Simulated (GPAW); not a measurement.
An input for GPAW 26.7.0 (PbIF):

```python
import json
import numpy as np
from gpaw.mpi import world
from gpaw import GPAW

path = [[0.000000, 0.000000, 0.000000],
    [0.062500, 0.000000, 0.000000],
    [0.125000, 0.000000, 0.000000],
    [0.187500, 0.000000, 0.000000],
    [0.250000, 0.000000, 0.000000],
    [0.312500, 0.000000, 0.000000],
    [0.375000, 0.000000, 0.000000],
    [0.437500, 0.000000, 0.000000],
    [0.500000, 0.000000, 0.000000],
    [0.500000, 0.062500, 0.000000],
    [0.500000, 0.125000, 0.000000],
    [0.500000, 0.187500, 0.000000],
    [0.500000, 0.250000, 0.000000],
    [0.500000, 0.312500, 0.000000],
    [0.500000, 0.375000, 0.000000],
    [0.500000, 0.437500, 0.000000],
    [0.500000, 0.500000, 0.000000],
    [0.437500, 0.500000, 0.000000],
    [0.375000, 0.500000, 0.000000],
    [0.312500, 0.500000, 0.000000],
    [0.250000, 0.500000, 0.000000],
    [0.187500, 0.500000, 0.000000],
    [0.125000, 0.500000, 0.000000],
    [0.062500, 0.500000, 0.000000],
    [0.000000, 0.500000, 0.000000],
    [0.000000, 0.437500, 0.000000],
    [0.000000, 0.375000, 0.000000],
    [0.000000, 0.312500, 0.000000],
    [0.000000, 0.250000, 0.000000],
    [0.000000, 0.187500, 0.000000],
    [0.000000, 0.125000, 0.000000],
    [0.000000, 0.062500, 0.000000],
    [0.000000, 0.000000, 0.000000]]
calc = GPAW('gs.gpw').fixed_density(kpts=path,
    symmetry='off',
    nbands=38,
    convergence={'bands': 34},
    txt='bands.txt')
res = {}
kpts = calc.get_ibz_k_points()
res['kpts'] = kpts
res['eigenvalues'] = [calc.get_eigenvalues(kpt=k) for k in range(len(kpts))]
res['n_electrons'] = calc.get_number_of_electrons()

if world.rank == 0:
    with open('result.json', 'w') as f:
        json.dump(res, f, default=lambda x: x.tolist())
```

```sh
mpirun -n 8 gpaw python run.py
```

Q: How long will it take on 8 MPI ranks of Arm Neoverse V2, shared host, and how much memory?

It took 28 s; on shared hardware allow 14 s to 56 s. Peak host memory was 2.2 GiB.

[Paths, hosts, dates, memory and timing lines, banners, echoed tables and standing remarks are left out of the program output.]

[Logs are printed without paths, hosts, clocks, repeated set-up lines and the standing remarks that a program may print on its own settings, such as how far it seeks lower states.]

[Runs of the session that timed out or met a known fault of the program may be left out.]

[Hosts, paths, dates, database ids (printed as entryN), source tags and the programs' standing remarks are cut or masked in the printed files.]
